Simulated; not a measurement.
# Static dielectric constant and longitudinal phonon frequencies of Cd₂SeS along the c axis

I want to check a phonon calculation on Cd₂SeS, in a trigonal polar structure (P3m1) with four atoms in the cell. I treat it as a hypothetical ordered compound, since a structure from a database of computed crystals need not be the stable polymorph. Three infrared-active modes are polarised along c. Their longitudinal partners carry the electric field that scatters electrons, and the static dielectric constant sets how well a charged defect is screened. Can I get both from the transverse frequencies and oscillator strengths, and may I treat each mode by itself?

## The law

A polar mode with coordinate $Q_j$ and mode charge $p_j$ obeys $\ddot Q_j=-\omega_j^2Q_j+p_jE$, where $E$ is the macroscopic field along c. I leave out damping and anharmonic terms, and I hold the cell shape fixed. Driven at frequency $\omega$, the mode responds with $Q_j=p_jE/(\omega_j^2-\omega^2)$ and adds $p_jQ_j/\Omega$ to the polarisation. The electrons contribute a constant $\varepsilon_\infty$, because the phonon energies lie far below the gap. Hence

$$\varepsilon(\omega)=\varepsilon_\infty+\sum_j\frac{\Omega_j^2}{\omega_j^2-\omega^2},\qquad \Omega_j^2=\frac{p_j^2}{\varepsilon_0\Omega}.$$

Here $\Omega$ without an index is the cell volume, and $\Omega_j$ is the ionic plasma frequency of mode $j$. The strength $S_j$ is $p_j^2$ in units of $e^2/u$.

For a longitudinal wave along c, $D=0$, so its frequencies are the zeros of $\varepsilon(\omega)$. Putting the field from $D=0$ back into the equations of motion gives the same frequencies squared as eigenvalues of

$$M_{ij}=\omega_i^2\delta_{ij}+\frac{\Omega_i\Omega_j}{\varepsilon_\infty}.$$

Treating a mode alone means keeping only its diagonal element, $\omega_L^2=\omega^2+\Omega_j^2/\varepsilon_\infty$. The neglected elements are the field that each mode exerts on the others.

| quantity | symbol | value | unit | origin |
| --- | --- | --- | --- | --- |
| volume of the primitive cell | $\Omega$ | 102.30 | Å³ | computed [1] |
| electronic dielectric constant along this axis | $\varepsilon_\infty$ | 7.031 | – | computed [1] |
| transverse frequency of polar mode 1 | $\omega_1$ | 131.2 | cm⁻¹ | computed [1] |
| oscillator strength of mode 1, the squared mode charge (Σ Z* e/√M)² | $S_1$ | 0.00200 | e²/u | computed [1] |
| transverse frequency of polar mode 2 | $\omega_2$ | 183.5 | cm⁻¹ | computed [1] |
| oscillator strength of mode 2, the squared mode charge (Σ Z* e/√M)² | $S_2$ | 0.1642 | e²/u | computed [1] |
| transverse frequency of polar mode 3 | $\omega_3$ | 274.7 | cm⁻¹ | computed [1] |
| oscillator strength of mode 3, the squared mode charge (Σ Z* e/√M)² | $S_3$ | 0.1464 | e²/u | computed [1] |

[1] Computed: unnamed code, DFT PBEsol+D3(BJ), scalar-relativistic, plane waves, PAW.

Constants: $e$ = 1.6022×10⁻¹⁹ C; $u$ = 1.6605×10⁻²⁷ kg; $e^2/4\pi\varepsilon_0$ = 14.4 eV Å; $c$ = 2.9979×10⁸ m/s.

The frequencies, strengths, volume and $\varepsilon_\infty$ are computed values. Starting structures of one or more of the runs came from the Materials Project.

## Strengths and static constant

First I need the factor that turns strength over volume into a squared wavenumber. The elementary charge converts eV to J, $10^{-20}$ converts Å² to m², and the factor 100 puts $c$ in cm/s:

$$K=\frac{4\pi\times14.4\times1.6022\times10^{-19}}{1.6605\times10^{-27}\times10^{-20}\times(2\pi\times2.9979\times10^{8}\times100)^2}=4.9210\times10^{7}\ \text{cm}^{-2}\,\text{Å}^3\,u/e^2.$$

With $\Omega_j^2=KS_j/\Omega$,

$$\Omega_1^2=\frac{4.9210\times10^{7}\times0.00200}{102.30}=962.1\ \text{cm}^{-2},$$

$$\Omega_2^2=\frac{4.9210\times10^{7}\times0.1642}{102.30}=78990\ \text{cm}^{-2},$$

$$\Omega_3^2=\frac{4.9210\times10^{7}\times0.1464}{102.30}=70420\ \text{cm}^{-2}.$$

At zero frequency

$$\varepsilon(0)=7.031+\frac{962.1}{131.2^2}+\frac{78990}{183.5^2}+\frac{70420}{274.7^2}=7.031+0.05589+2.346+0.9332=10.37.$$

The lowest mode hardly counts, because its strength is so small. Mode 2 supplies most of the ionic part.

## Each mode alone

$$\omega_{L2}^{\rm alone}=\sqrt{183.5^2+\frac{78990}{7.031}}=211.9\ \text{cm}^{-1},$$

$$\omega_{L3}^{\rm alone}=\sqrt{274.7^2+\frac{70420}{7.031}}=292.4\ \text{cm}^{-1}.$$

## All modes in one field

Between two poles $\varepsilon(\omega)$ rises from $-\infty$ to $+\infty$, so one zero lies above each transverse frequency and below the next; the last zero lies above the highest pole. I bracket each zero by evaluating the full sum on either side. For example,

$$\varepsilon(203.75)=7.031+\frac{962.1}{131.2^2-203.75^2}+\frac{78990}{183.5^2-203.75^2}+\frac{70420}{274.7^2-203.75^2}=-1.0070.$$

ε(ω) a little below and above each zero (arithmetic):

| zero | ω below (cm⁻¹) | ε | ω above (cm⁻¹) | ε |
| --- | --- | --- | --- | --- |
| 1 | 131.40 | −5.2630 | 131.56 | 2.8981 |
| 2 | 203.75 | −1.0070 | 207.75 | 0.84869 |
| 3 | 294.83 | −0.60848 | 298.83 | 0.50925 |

I then halve each bracket, keep the half in which the sign changes, and repeat until the first decimal is settled. This gives $\omega_{L1}=131.5$, $\omega_{L2}=205.8$ and $\omega_{L3}=296.8\ \text{cm}^{-1}$.

The determinant of $M$ supplies a check on the roots, the generalised Lyddane–Sachs–Teller relation $\prod_j(\omega_{Lj}/\omega_j)^2=\varepsilon(0)/\varepsilon_\infty$:

$$7.031\left(\frac{131.5}{131.2}\times\frac{205.8}{183.5}\times\frac{296.8}{274.7}\right)^2=10.37,$$

which is the static constant found from the sum.

| step | symbol | value | unit |
| --- | --- | --- | --- |
| factor from strength over volume to squared wavenumber | $K$ | 4.9210×10⁷ | cm⁻² Å³ u/e² |
| squared ionic plasma frequency of mode 1 | $\Omega_1^2$ | 962.1 | cm⁻² |
| squared ionic plasma frequency of mode 2 | $\Omega_2^2$ | 78990 | cm⁻² |
| squared ionic plasma frequency of mode 3 | $\Omega_3^2$ | 70420 | cm⁻² |
| static dielectric constant | $\varepsilon(0)$ | 10.37 | – |
| longitudinal frequency of the strongest mode (2) taken alone | $\omega_{L2}^{\rm alone}$ | 211.9 | cm⁻¹ |
| longitudinal frequency of the highest mode (3) taken alone | $\omega_{L3}^{\rm alone}$ | 292.4 | cm⁻¹ |
| zero number 1 of ε(ω) | $\omega_{L1}$ | 131.5 | cm⁻¹ |
| zero number 2 of ε(ω) | $\omega_{L2}$ | 205.8 | cm⁻¹ |
| zero number 3 of ε(ω) | $\omega_{L3}$ | 296.8 | cm⁻¹ |
| check: generalised Lyddane-Sachs-Teller product times ε∞ | $\varepsilon_\infty\prod(\omega_L/\omega)^2$ | 10.37 | – |

## What the comparison says

| quantity | estimate | reference | unit | estimate less reference |
| --- | --- | --- | --- | --- |
| strongest mode taken alone, against the diagonalisation of the dynamical matrix with the macroscopic field (longitudinal mode next above it) | 211.9 | 205.8 (a) | cm⁻¹ | +6.1 (+3.0 %) |
| highest mode taken alone, against the diagonalisation of the dynamical matrix with the macroscopic field (highest of these longitudinal modes) | 292.4 | 296.8 (a) | cm⁻¹ | −4.4 (−1.5 %) |
| highest zero of ε(ω), against the diagonalisation of the dynamical matrix with the macroscopic field | 296.8 | 296.8 (a) | cm⁻¹ | 0 (+0.0 %) |
| static dielectric constant, against the relaxed-ion tensor of the same run | 10.37 | 10.37 (a) | – | 0 (+0.0 %) |

(a) Full calculation, as in [1].

The reference is the full calculation from which my inputs come. The agreement of $\varepsilon(0)$ and of the highest zero therefore confirms units and bookkeeping only. The isolated-mode lines do test an approximation: mode 2 comes out 6.1 cm⁻¹ too high and mode 3 comes out 4.4 cm⁻¹ too low.

The percentages flatter the approximation. The shift from transverse to longitudinal is only 22.3 cm⁻¹ for mode 2 and 22.1 cm⁻¹ for mode 3, so the misses are about a quarter and a fifth of the effect I wanted. The transverse data do give both the static constant and the longitudinal frequencies, but for the splittings I have to keep all modes in one sum. Taking each mode by itself serves only for a rough frequency.

The matrix shows the cause. The element coupling modes 2 and 3 is about $1.1\times10^4$ cm⁻², and their diagonal elements lie about $4\times10^4$ cm⁻² apart. Second-order perturbation theory then shifts the lower squared frequency down and the upper one up, each by about $3\times10^3$ cm⁻². Divided by $2\omega_L$, that is some 7 cm⁻¹ down for the lower mode and 5 cm⁻¹ up for the upper, which accounts for the sign of both misses and, to within about 1 cm⁻¹, for their size.

For the weak mode 1, the isolated formula gives a shift of roughly 0.5 cm⁻¹ where the zero lies 0.3 cm⁻¹ above the pole. The stronger modes above it help to screen its field. The absolute error is negligible, but the shift itself is nearly doubled.

Pairing each longitudinal mode with the transverse one below it is a convention, since the shared field mixes the patterns of motion.

## How far I trust the numbers

The runs behind the computed values (settings):

| task | program | k mesh | cutoff | occupations | volume an atom (Å³) | gap on the mesh (eV) |
| --- | --- | --- | --- | --- | --- | --- |
| phonons by linear response | unnamed code | 9×9×4 | 420 eV | fixed | 25.575 | 0.73 |

The main doubt is $\varepsilon_\infty$. Semilocal functionals tend to overestimate it, and the small computed gap gives no reason to expect an exception. The run also warned about the mesh resolution of the field response, but its own estimate of the resulting uncertainty in $\varepsilon_\infty$ is only about 0.04. If $\varepsilon_\infty$ were 10 % too large, $\varepsilon(0)$ would be too large by about 0.6 and the two upper longitudinal frequencies too low by a couple of cm⁻¹. An error of 3 % in $\omega_2$, at fixed strength, would move $\varepsilon(0)$ by only about 0.1. None of the checks above can see these errors, because both sides share the same inputs.

A low-frequency measurement on a free crystal would also include piezoelectric strain, which this polar structure allows and which raises the constant above my clamped value.

The same $\varepsilon(\omega)$ gives the reflectivity for light polarised along c. It is high between each transverse frequency and the zero above it, though damping would probably wash out the very narrow first band. At normal incidence it drops to a minimum just above each of the two broad bands, where $\varepsilon$ passes through one. Measuring those minima on a real crystal of this structure would test the computed strengths and $\varepsilon_\infty$ together, independently of the program.

Measured cost of this study's runs, whether or not they are used above (PBEsol+D3(BJ), Cd2SeS, 4 atoms, cutoff 420 eV), all on 2 threads of AMD EPYC 9R45 (Zen 5), shared host:

| run | k-mesh | runs | wall time |
| --- | --- | --- | --- |
| cell relaxation | 9×9×6 | 1 | 20 s |
| cell relaxation | 9×9×4 | 2 | 4.5 to 5 s each |
| DFPT phonons | 9×9×4 | 1 | 1.8 min |
